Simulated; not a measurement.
## A low-energy model for MoS2 (P-6m2): bands, U and J

Aim: U, U′ and J for the Mo d shell of MoS2 (P-6m2).

Method: non-magnetic LDA, then constrained RPA, plane waves, PAW.

### 1. Set-up

The structure is hexagonal, space group P-6m2 (No. 187). Conventional cell: a = 3.184 Å, b = 3.184 Å, c = 17.335 Å, α = 90.00°, β = 90.00°, γ = 120.00°. Nearest to Mo lie 6 S at 2.41 Å. S has 3 Mo at 2.41 Å nearest. Farther neighbours and most contacts between anions are not listed.

The cell and positions are those that the Materials Project relaxed with its own functionals (PBE, PBE+U or r2SCAN), kept fixed. This is not the form that MoS2 usually takes at ambient conditions. At the settings of the band run the largest force is still 0.39 eV/Å. The default PAW set here is soft_2. Its files were made with PBE.

### 2. LDA bands and orbital weights

This step: DFT, LDA, plane waves, PAW.

input.yaml reads:

```yaml
crystal:
  lattice:
    - [-2.75753409, 1.59206302, 0.0]
    - [3.0e-08, -3.18412608, 0.0]
    - [0.0, 0.0, 17.33459995]
  atoms:
    - { symbol: Mo, position: [0.0, 0.0, 0.0] }
    - { symbol: S, position: [0.33333333, 0.66666667, 0.08949298] }
    - { symbol: S, position: [0.33333333, 0.66666667, 0.91050702] }
kpoints:
  mp_grid: { grid: [12, 12, 2] }
  band_path:
    path:
      - [[0.0, 0.0, 0.0], [0.5, 0.0, 0.0], [0.33333333, 0.33333333, 0.0], [0.0, 0.0, 0.0], [0.0, 0.0, 0.5], [0.5, 0.0, 0.5], [0.33333333, 0.33333333, 0.5], [0.0, 0.0, 0.5]]
      - [[0.5, 0.0, 0.5], [0.5, 0.0, 0.0]]
      - [[0.33333333, 0.33333333, 0.5], [0.33333333, 0.33333333, 0.0]]
    npoints: 10
hamiltonian:
  xc: lda
scf:
  occupations: { method: gaussian, width: 0.08 }
  n_extra_bands: 19
  max_iter: 150
output:
  eigenvalues: true
  forces: true
  stress: true
  fatbands: true
  write_density: true
  write_potential: true
  elf: true
  volumetric_format: npy
```

On the command line:

```console
$ dft run input.yaml --threads 4 --pin off --max-ram 9216MiB --backend cpu --events-out ev --progress --plain --runs-dir out
```

Numbers of over 12 decimals in the logs are rounded to 6 here.

Log:

```text
scf.n_extra_bands = 19 over 13 filled bands (N_el = 26.0): the run solves 32 bands
Engine: dft, aarch64-unknown-linux-gnu
Pseudopotentials: kind: paw
Pseudopotential: Mo, paw, valence charge 14, recommended cutoff 420 eV (normal), Mo.paw
Pseudopotential: S, paw, valence charge 6, recommended cutoff 420 eV (normal), S.paw
Functional definition: SPW92
  exchange = slater_x
  correlation = pw_c
Crystal: 3 atoms, lattice volume = 152.204 Å³
Basis set: ecut = 420 eV, 3021 PW (Γ)
Bands: 32, of which v1, the nominal top of the filled ones, is band 13 counted from 1 (12 counted from 0)
Symmetry: 12 space group operations
Space group: P-6m2 (ITA 187), of the structure as read, at distance tolerance 5.3e-5 Å
k-points: 38 of 288 (time reversal used)
Non-local potential: Mo, projectors of the file, l = 0: 3, l = 1: 2, l = 2: 2, l = 3: 1
Non-local potential: S, projectors of the file, l = 0: 2, l = 1: 2, l = 2: 2
PAW form: soft (Blöchl's): semilocal exchange-correlation on the pseudo side does not see the compensation charge
PAW frozen core: Mo, regenerated for the run's functional, and the local potential with it (the file was generated under x = pbe(κ = 0.804, μ = 0.219515), c = pbe(β = 0.066725))
PAW frozen core: S, regenerated for the run's functional, and the local potential with it (the file was generated under x = pbe(κ = 0.804, μ = 0.219515), c = pbe(β = 0.066725))
PAW one-centre angular grid: Mo, 590 points (default); XC on 64 Gauss nodes
PAW one-centre angular grid: S, 110 points (default); XC on 64 Gauss nodes
Initial density: superposition of atomic densities (neutral atoms: chi_scale 0, normalization atom), corrected by the library's trained network
Initial wavefunctions: pseudopotential atomic-orbital guess
Functional: x = slater, c = lda
SCF iter   1: F=—  HF=-6584.730672 eV  |F-HF|=—  |Δ(HF+E_count)|=         —  Δρ=4.81e-3  dr2=3.05e-2  ethr=1.77e-3  ⟨swp⟩=8.2  Hψ=7461  notcnv=0  defer=229
preconditioner: auto → none  [insulator: Δε(μ)=1.538 eV  Ē_g=14.190 eV  σ=0.080 eV  W_gap=1.00  n_scr=10 (ndim 8)  ℏωp=12.8 eV  f_vac=0.618  D(μ)=0.00/eV (n_scr^D=0)  ε∞_Penn≈1.8]
SCF iter   2: F=—  HF=-6584.744673 eV  |F-HF|=—  |Δ(HF+E_count)|=   1.40e-2  Δρ=5.26e-3  dr2=1.08e-1  ethr=1.17e-4  ⟨swp⟩=2.8  Hψ=2065  notcnv=0  defer=517
SCF iter   3: F=—  HF=-6584.730959 eV  |F-HF|=—  |Δ(HF+E_count)|=   1.37e-2  Δρ=2.07e-3  dr2=8.68e-3  ethr=1.17e-4  ⟨swp⟩=2.0  Hψ=1064  notcnv=0  defer=517
SCF iter   4: F=—  HF=-6584.730796 eV  |F-HF|=—  |Δ(HF+E_count)|=   1.63e-4  Δρ=4.74e-4  dr2=3.40e-4  ethr=3.34e-5  ⟨swp⟩=1.9  Hψ=899  notcnv=0  defer=511
SCF iter   5: F=—  HF=-6584.730761 eV  |F-HF|=—  |Δ(HF+E_count)|=   3.54e-5  Δρ=1.36e-4  dr2=4.74e-5  ethr=1.31e-6  ⟨swp⟩=2.0  Hψ=1002  notcnv=0  defer=518
SCF iter   6: F=—  HF=-6584.730697 eV  |F-HF|=—  |Δ(HF+E_count)|=   6.39e-5  Δρ=2.98e-5  dr2=1.55e-6  ethr=1.82e-7  ⟨swp⟩=2.5  Hψ=1315  notcnv=0  defer=528
SCF iter   7: F=—  HF=-6584.730697 eV  |F-HF|=—  |Δ(HF+E_count)|=   1.89e-7  Δρ=1.21e-5  dr2=5.37e-7  ethr=5.96e-9  ⟨swp⟩=2.5  Hψ=1102  notcnv=0  defer=528
SCF iter   8: F=-6584.730696 eV  HF=-6584.730696 eV  |F-HF|=2.13e-8  |Δ(HF+E_count)|=   1.29e-7  Δρ=2.38e-6  dr2=2.47e-8  ethr=3.85e-10  ⟨swp⟩=18.1  Hψ=11525  notcnv=0
SCF 1 converged in 8 iterations: F = -6584.730696 eV  dr2 = 2.47e-8
  greatest PAW one-centre occupation: 0.999 electrons in one spin orbital (limit 2), on the Mo atom at site 0 (counted from 0), in its partial waves of l = 0
NSCF: frozen V_eff on 93 k-points
WARN: The output density's exchange-correlation potential varies sharply where the density is thin. Do not read a vacuum level from v_tot or v_xc, or from such a field of the output density. On a cell that repeats whose density bears no net charge and no dipole along the vacuum's axis use v_es (v_loc + v_h of the components); under efield.dipole_correction with no amplitude use v_es + v_field, which holds any externa [...]
SCF converged after 8 iterations
Free energy (F): -6584.730696 eV
Harris-Foulkes:  -6584.730696 eV  (|F-HF|=2.13e-8)
Internal energy: -6584.730696 eV  (E = F + TS)
E sigma→0 (E₀):  -6584.730696 eV
Fermi energy:    0.338194 eV
--- Per-component energies (eV) ---
  E_band       = -433.263946
  E_kinetic    = 656.086055
  E_local      = -13074.537134  (includes V_loc(G=0)·N_el)
  E_nonlocal   = 206.108080
  E_hartree    = 6170.764089
  E_xc         = -375.239960
  E_vxc        = -404.523446  (∫ρ·V_xc dr)
  E_paw        = -4226.651403  (= ΣΔE_a)
  E_vpaw       = -157.913466  (= ΣTr[D̂ρ^β])
  E_aug_tail   = 0.000026  (compensation charges beyond the density's cutoff)
  E_ewald      = 4057.960339
  E_core_change = 0.779211  (= ΣΔE_core)
  E_smearing   = -0.000000  (= −TS)
  E_closure    = -0.000000  (closes the sum)
  Σ components = -6584.730696   (vs F -6584.730696, Δ=0.00e0)
--- Forces (eV/Å), atoms counted from 1 ---
  atom   1  Mo     0.00000000     0.00000000     0.00000000
  atom   2  S     -0.00000000     0.00000000    -0.39462699
  atom   3  S     -0.00000000     0.00000000     0.39462699
  max |Σ_I F_I| component: 6.48e-17 eV/Å
--- Stress (GPa, compression-positive) ---
       -2.411089       0.000000       0.000000
        0.000000      -2.411089       0.000000
        0.000000       0.000000      -1.287820
  P = ⅓ Tr σ = -2.0367 GPa (-20.367 kbar)
--- Band table (eV; the first three rows and the last of 38) ---
  k-point 0: bands = [... 9 lower, -2.2166, -2.0274, -2.0274, -0.4513, 2.2763, 2.2763, 2.5671, 2.5671, ... 15 higher]
  k-point 1: bands = [... 9 lower, -2.2166, -2.0274, -2.0274, -0.4513, 2.2763, 2.2763, 2.5671, 2.5671, ... 15 higher]
  k-point 2: bands = [... 9 lower, -2.7526, -2.1904, -1.6392, -0.5041, 2.1329, 2.2794, 2.4481, 2.4590, ... 15 higher]
  k-point 37: bands = [... 9 lower, -4.0024, -3.3396, -2.5588, -0.5260, 1.1304, 2.5785, 3.0791, 4.3768, ... 15 higher]
```

Run time: 14 s. Hardware: 4 threads of Arm Neoverse V2, shared host; peak memory 0.59 GiB; 55 s of CPU time.

Numbers from this step:

```
pressure             : -2.037 GPa
filled bands         : 13
gap                  : 1.582 eV
valence top at       : Γ
conduction bottom at : H
least direct gap     : 1.656 eV
```

The gap is indirect, with the least direct gap 0.07 eV higher.

The electronic bands at the labelled points (eV, zero at the Fermi level):

```
    point  band 10  band 11  band 12  band 13  band 14  band 15  band 16  band 17
        Γ    -2.55    -2.37    -2.37    -0.79     1.94     1.94     2.23     2.23
  halfway    -3.34    -2.65    -2.08    -1.53     1.36     1.55     2.05     2.98
        M    -4.02    -2.62    -1.80    -1.44     1.39     1.91     3.01     3.53
  halfway    -3.95    -3.17    -2.64    -1.16     1.28     2.21     2.69     3.55
        K    -4.34    -3.68    -2.90    -0.86     0.79     2.24     2.74     4.04
  halfway    -4.01    -2.82    -1.80    -1.61     1.12     1.66     1.81     3.38
        Γ    -2.55    -2.37    -2.37    -0.79     1.94     1.94     2.23     2.23
  halfway    -2.55    -2.37    -2.37    -0.79     1.94     1.94     2.23     2.23
        A    -2.55    -2.37    -2.37    -0.79     1.94     1.94     2.23     2.23
  halfway    -3.34    -2.65    -2.08    -1.53     1.36     1.55     2.05     2.98
        L    -4.02    -2.62    -1.80    -1.44     1.39     1.91     3.01     3.53
  halfway    -3.95    -3.17    -2.64    -1.16     1.28     2.21     2.69     3.55
        H    -4.34    -3.68    -2.90    -0.86     0.79     2.24     2.74     4.04
  halfway    -4.01    -2.82    -1.80    -1.61     1.12     1.66     1.81     3.38
        A    -2.55    -2.37    -2.37    -0.79     1.94     1.94     2.23     2.23
jump to L    -4.02    -2.62    -1.80    -1.44     1.39     1.91     3.01     3.53
  halfway    -4.02    -2.62    -1.80    -1.44     1.39     1.91     3.01     3.53
        M    -4.02    -2.62    -1.80    -1.44     1.39     1.91     3.01     3.53
jump to H    -4.34    -3.68    -2.90    -0.86     0.79     2.24     2.74     4.04
  halfway    -4.34    -3.68    -2.90    -0.86     0.79     2.24     2.74     4.04
        K    -4.34    -3.68    -2.90    -0.86     0.79     2.24     2.74     4.04
```

Of the projections kept (Mo 4d, S 3p), the largest for each band there; the rest of the weight can lie on other orbitals:

```
point     band 10     band 11     band 12     band 13     band 14     band 15     band 16     band 17
    Γ   S 3p 0.98  Mo 4d 0.57  Mo 4d 0.57  Mo 4d 0.59   S 3p 0.57   S 3p 0.57   S 3p 0.67   S 3p 0.67
    M  Mo 4d 0.52   S 3p 0.81   S 3p 0.89  Mo 4d 0.50  Mo 4d 0.92  Mo 4d 0.75  Mo 4d 0.44   S 3p 0.52
    K   S 3p 0.62   S 3p 0.97   S 3p 0.65  Mo 4d 0.80  Mo 4d 0.80  Mo 4d 0.45  Mo 4d 0.61  Mo 4d 0.54
    Γ   S 3p 0.98  Mo 4d 0.57  Mo 4d 0.57  Mo 4d 0.59   S 3p 0.57   S 3p 0.57   S 3p 0.67   S 3p 0.67
    A   S 3p 0.98  Mo 4d 0.57  Mo 4d 0.57  Mo 4d 0.59   S 3p 0.57   S 3p 0.57   S 3p 0.67   S 3p 0.67
    L  Mo 4d 0.52   S 3p 0.81   S 3p 0.89  Mo 4d 0.50  Mo 4d 0.92  Mo 4d 0.75  Mo 4d 0.44   S 3p 0.52
```

Valence density in the ca plane at fractional y = 0.667, with atoms of S within 0.2 Å of it. It is the smooth field of the valence electrons, not physical close to the nuclei.

Ten even steps from '0' (0.0 e/Å³) to '9' (1.1 e/Å³), each cell a mean:
```
74221100000000000000000000000000000000011235
74211000000000000000000000000000000000011235
43343210000000000000000000000000000000134433
23698620000000000000000000000000000001489852
24875951000000000000000000000000000002885962
24864951000000000000000000000000000003884962
23799731000000000000000000000000000001589852
33454310000000000000000000000000000000235433
```
Columns run along c (17.3 Å), rows up along a (3.2 Å). Atoms in or near the plane, at fractional coordinates: S at (0.09, 0.33), S at (0.91, 0.33).

Electrostatic potential energy in the ca plane at fractional y = 0.667, with atoms of S within 0.2 Å of it. With pseudopotentials it is smooth inside the atoms' cores, unlike the true potential.

Values in eV, 5 rows by 16 columns, each cell a mean:
```
-11   2   5   6   6   6   6   6   6   6   6   6   6   5   3  -8
 -7  -4   4   6   6   6   6   6   6   6   6   6   6   4  -3  -5
 -6 -31  -3   6   6   6   6   6   6   6   6   6   6   1 -30 -11
 -7 -34  -6   6   6   6   6   6   6   6   6   6   6   0 -33 -14
 -5 -13   2   6   6   6   6   6   6   6   6   6   6   4 -12  -6
```
Columns run along c (17.3 Å; values clipped at the 3rd and 97th percentile), rows up along a (3.2 Å). Atoms in or near the plane, at fractional coordinates: S at (0.09, 0.33), S at (0.91, 0.33).

### 3. Constrained RPA: Mo d, bands v1 to c4, 6×6×2 mesh, medium accuracy

Constrained RPA screens the interaction with every transition except those inside the target bands, which a later many-body model would treat itself.

This step: constrained RPA on LDA, plane waves, PAW.

input.yaml, the sections that differ from step 2:

```yaml
kpoints:
  mp_grid: { grid: [12, 12, 2] }
output:
  crpa:
    kmesh: [6, 6, 2]
    target_bands: [v1, c4]
    projections: [{ species: Mo, l: d, shell: 4 }]
  local_orbitals:
    kmesh: [12, 12, 4]
    orbitals: [{ species: Mo, l: d, shell: 4 }]
    window: { bands: [v1, c4] }
    seedname: lo
# crystal, hamiltonian, scf: as in step 2
```

Log:

```text
[...]
Crystal: 3 atoms, lattice volume = 152.204 Å³
Basis set: ecut = 420 eV, 3021 PW (Γ)
Bands: 32, of which v1, the nominal top of the filled ones, is band 13 counted from 1 (12 counted from 0)
Symmetry: 12 space group operations
[...]
k-points: 38 of 288 (time reversal used)
[...]
SCF iter   1: F=—  HF=-6584.730609 eV  |F-HF|=—  |Δ(HF+E_count)|=         —  Δρ=4.81e-3  dr2=3.05e-2  ethr=1.77e-3  ⟨swp⟩=8.2  Hψ=7461  notcnv=0  defer=229
[...]
SCF iter   8: F=-6584.730696 eV  HF=-6584.730696 eV  |F-HF|=2.10e-8  |Δ(HF+E_count)|=   1.29e-7  Δρ=2.37e-6  dr2=2.43e-8  ethr=3.85e-10  ⟨swp⟩=10.2  Hψ=8153  notcnv=0
SCF 1 converged in 8 iterations: F = -6584.730696 eV  dr2 = 2.43e-8
[...]
NSCF: frozen V_eff on 60 k-points
[...]
cRPA screening: q 1/72
cRPA screening: q 2/72
cRPA screening: q 3/72
cRPA screening: q 9/72 (q-point 4)
cRPA screening: q 15/72 (q-point 5)
cRPA screening: q 21/72 (q-point 6)
cRPA screening: q 27/72 (q-point 7)
cRPA screening: q 30/72 (q-point 8)
cRPA screening: q 33/72 (q-point 15)
cRPA screening: q 39/72 (q-point 16)
cRPA screening: q 45/72 (q-point 17)
cRPA screening: q 57/72 (q-point 18)
cRPA screening: q 69/72 (q-point 29)
cRPA screening: q 71/72 (q-point 30)
SCF converged after 8 iterations
Free energy (F): -6584.730696 eV
[...]
Internal energy: -6584.730696 eV  (E = F + TS)
E sigma→0 (E₀):  -6584.730696 eV
Fermi energy:    0.338194 eV
[...]
--- Band table (eV; the first three rows and the last of 38) ---
  k-point 0: bands = [... 9 lower, -2.2166, -2.0274, -2.0274, -0.4513, 2.2763, 2.2763, 2.5671, 2.5671, ... 15 higher]
  k-point 1: bands = [... 9 lower, -2.2166, -2.0274, -2.0274, -0.4513, 2.2763, 2.2763, 2.5671, 2.5671, ... 15 higher]
  k-point 2: bands = [... 9 lower, -2.7526, -2.1904, -1.6392, -0.5041, 2.1329, 2.2794, 2.4481, 2.4590, ... 15 higher]
  k-point 37: bands = [... 9 lower, -4.0024, -3.3396, -2.5588, -0.5260, 1.1304, 2.5785, 3.0791, 4.3768, ... 15 higher]
--- cRPA (band scheme, projected local orbitals): target bands 13..17 (1-based), 5 Wannier function(s), 6×6×2 mesh, 34 bands' worth read of 39 solved, ecut_chi 136.0 eV, v(q+G=0) probe_charge, pair densities all_electron ---
  χ-basis size per q: N_G = 488..573
  window electrons = 2.0000, filled by tetrahedron_uncorrected; constrained ε̄⁻¹(q = 0, 0) head = 0.384299; min gauge Gram eig = 0.3157
  Kanamori averages over each shell's own Wannier functions (sites counted from 0, functions from 1):
    Site 0, 4D, 5 of 5 d orbitals (Wannier functions 1, 2, 3, 4, 5; wannier90's mr 1, 2, 3, 4, 5):
      screened: U = 2.6120 eV, U' = 2.2317 eV, J = 0.1851 eV
      screened d-shell averages: U_bar = F0 = 2.3077 eV, J_bar = 0.2612 eV
      screened, to within: U = 6.6e-3 eV, U' = 6.6e-3 eV, J = 2.3e-4 eV
      screened d-shell averages, to within: U_bar = 6.2e-3 eV, J_bar = 3.3e-4 eV
      bare: V = 8.9184 eV, V' = 8.3062 eV, J = 0.2868 eV
      bare d-shell averages: V_bar = F0 = 8.4286 eV, J_bar = 0.4092 eV
  Hermiticity witness max|P − P†| over intra, direct and exchange elements: 9.77e-15 eV (screened), 8.88e-16 eV (bare)
  Reality witness max|Im| over intra, direct and exchange elements: 5.17e-10 eV (screened), 6.32e-11 eV (bare)
```

Wall time 2.9 min (4 threads); peak memory 0.77 GiB.

Numbers from this step:

| Quantity | Value |
| --- | --- |
| U | 2.612 eV |
| U prime (inter-orbital) | 2.232 eV |
| J | 0.1851 eV |
| bare V | 8.918 eV |
| bare J | 0.2868 eV |
| stated bound on U | 0.006530 eV |
| U over bare V | 0.2929 |
| electrons in the window | 2 |
| head of the constrained inverse dielectric matrix | 0.3843 |
| least eigenvalue of the projection's overlap | 0.3157 |
| target functions | 5 |
| bands in the sums | 34 |
| r.m.s. miss of the model bands | 0.003367 eV |
| width of the target bands | 5.834 eV |
| weight of the projected orbitals in the window | 0.5605 |

On the Mo d shell, screening brings the on-site interaction from 8.9 eV down to U = 2.61 eV.

Kanamori averages over each shell's functions. Crpa shells, by row:

```
site  element  shell  orbitals  U (eV)  U' (eV)  J (eV)  bare V (eV)  bare V' (eV)  bare J (eV)  bound on U (eV)
   1       Mo     4D         5   2.612    2.232  0.1851        8.918         8.306       0.2868          0.00653
```

Density-density elements U_iijj, eV. U matrix, by row:

```
   orbital  Mo1 dz2  Mo1 dxz  Mo1 dyz  Mo1 dx2-y2  Mo1 dxy
   Mo1 dz2    2.875    2.319    2.319       2.264    2.264
   Mo1 dxz    2.319    2.497    2.123       2.174    2.184
   Mo1 dyz    2.319    2.123    2.497       2.184    2.174
Mo1 dx2-y2    2.264    2.174    2.184       2.595    2.312
   Mo1 dxy    2.264    2.184    2.174       2.312    2.595
```

Exchange elements U_ijji, eV. J matrix, by row:

```
   orbital  Mo1 dz2  Mo1 dxz  Mo1 dyz  Mo1 dx2-y2  Mo1 dxy
   Mo1 dz2        -    0.143    0.143       0.244    0.244
   Mo1 dxz    0.143        -    0.187       0.193     0.18
   Mo1 dyz    0.143    0.187        -        0.18    0.193
Mo1 dx2-y2    0.244    0.193     0.18           -    0.141
   Mo1 dxy    0.244     0.18    0.193       0.141        -
```

Projected local orbitals of the target window. Electronic bands along the path, in eV, zero at the Fermi level; v1 is the highest filled band, c1 the lowest empty one:

```
    point     v1    c1    c2    c3    c4
        Γ  -0.79  1.94  1.94  2.23  2.23
  halfway  -1.53  1.36  1.55  2.05  2.98
        M  -1.44  1.39  1.91  3.01  3.53
  halfway  -1.16  1.28  2.21  2.69  3.55
        K  -0.86  0.79  2.24  2.74  4.04
  halfway  -1.61  1.12  1.66  1.81  3.38
        Γ  -0.79  1.94  1.94  2.23  2.23
  halfway  -0.79  1.94  1.94  2.23  2.23
        A  -0.79  1.94  1.94  2.23  2.23
  halfway  -1.53  1.36  1.55  2.05  2.98
        L  -1.44  1.39  1.91  3.01  3.53
  halfway  -1.16  1.28  2.21  2.69  3.55
        H  -0.86  0.79  2.24  2.74  4.04
  halfway  -1.61  1.12  1.66  1.81  3.38
        A  -0.79  1.94  1.94  2.23  2.23
jump to L  -1.44  1.39  1.91  3.01  3.53
  halfway  -1.44  1.39  1.91  3.01  3.53
        M  -1.44  1.39  1.91  3.01  3.53
jump to H  -0.86  0.79  2.24  2.74  4.04
  halfway  -0.86  0.79  2.24  2.74  4.04
        K  -0.86  0.79  2.24  2.74  4.04
```

The same for Kohn-Sham, solved directly:

```
point     v1    c1    c2    c3    c4
    Γ  -0.79  1.94  1.94  2.23  2.23
    M  -1.44  1.39  1.91  3.01  3.53
    K  -0.86  0.79  2.24  2.74  4.04
    Γ  -0.79  1.94  1.94  2.23  2.23
    A  -0.79  1.94  1.94  2.23  2.23
    L  -1.44  1.39  1.91  3.01  3.53
    H  -0.86  0.79  2.24  2.74  4.04
    A  -0.79  1.94  1.94  2.23  2.23
    L  -1.44  1.39  1.91  3.01  3.53
    M  -1.44  1.39  1.91  3.01  3.53
    H  -0.86  0.79  2.24  2.74  4.04
    K  -0.86  0.79  2.24  2.74  4.04
```

The first set of electronic bands as a text plot (rows in eV, shown from -1.8 to 2.2 only):

```
    2.1 |++  +      +       +    +   ++ +              +    +
    1.9 |+++     +++            ++++++++    ++++           +++++
    1.8 | +++   +          +++ ++     ++   +          +++ ++
    1.6 |  + + +             +++       ++ +             +++
    1.4 |   +++++++++      +   +        ++++++++      +   +   ++
    1.3 |                ++ + +                 +    + + +
    1.1 |            ++      +                   +      +
    0.9 |               +                           +
    0.8 |              +                          ++            +
    0.6 |
    0.4 |
    0.3 |
    0.1 |
   -0.1 |
   -0.2 |
   -0.4 |
   -0.6 |
   -0.7 |                         ***                        *
   -0.9 |**            *        **   **           **       **   *
   -1.0 |  *         ** *      *       *         *  *     *
   -1.2 |   *       *    **                    **    *
   -1.4 |         **          *              **          *    **
   -1.5 |    *   *         * *          *   *         * *
   -1.7 |     ***           *            ***           *
         Γ        M    K          Γ A        L     H         AM|K
```

Onsite levels, by row:

```
   orbital  level less Fermi level (eV)
   Mo1 dz2                       0.1913
   Mo1 dxz                        2.796
   Mo1 dyz                        2.796
Mo1 dx2-y2                       0.8201
   Mo1 dxy                       0.8201
```

Largest distinct elements between sites. Hoppings, by row:

```
      from          to     cell  distance (Å)   t (eV)
   Mo1 dxy     Mo1 dz2   -1 0 0         3.184  -0.5215
Mo1 dx2-y2     Mo1 dz2    1 0 0         3.184    0.511
   Mo1 dxy  Mo1 dx2-y2   -1 0 0         3.184   0.4941
   Mo1 dz2  Mo1 dx2-y2    0 1 0         3.184  -0.3922
   Mo1 dz2     Mo1 dxy   0 -1 0         3.184  -0.3636
Mo1 dx2-y2     Mo1 dxy   0 -1 0         3.184  -0.3454
   Mo1 dxy     Mo1 dxy    0 1 0         3.184   0.2907
   Mo1 dxz     Mo1 dyz  -2 -2 0         6.368   0.2705
Mo1 dx2-y2  Mo1 dx2-y2  -1 -1 0         3.184   0.2049
   Mo1 dz2     Mo1 dz2   0 -1 0         3.184  -0.2027
Mo1 dx2-y2     Mo1 dxy  -1 -1 0         3.184   0.1967
   Mo1 dyz     Mo1 dyz   0 -1 0         3.184  -0.1913
```

(Part 1 of 2 ends here.)

[Paths, hosts, dates, memory and timing lines, banners, echoed tables and standing remarks are left out of the program output.]

[Logs are printed without paths, hosts, clocks, repeated set-up lines and the standing remarks that a program may print on its own settings, such as how far it seeks lower states.]

[Runs of the session that timed out or met a known fault of the program may be left out.]

[Hosts, paths, dates, database ids (printed as entryN), source tags and the programs' standing remarks are cut or masked in the printed files.]
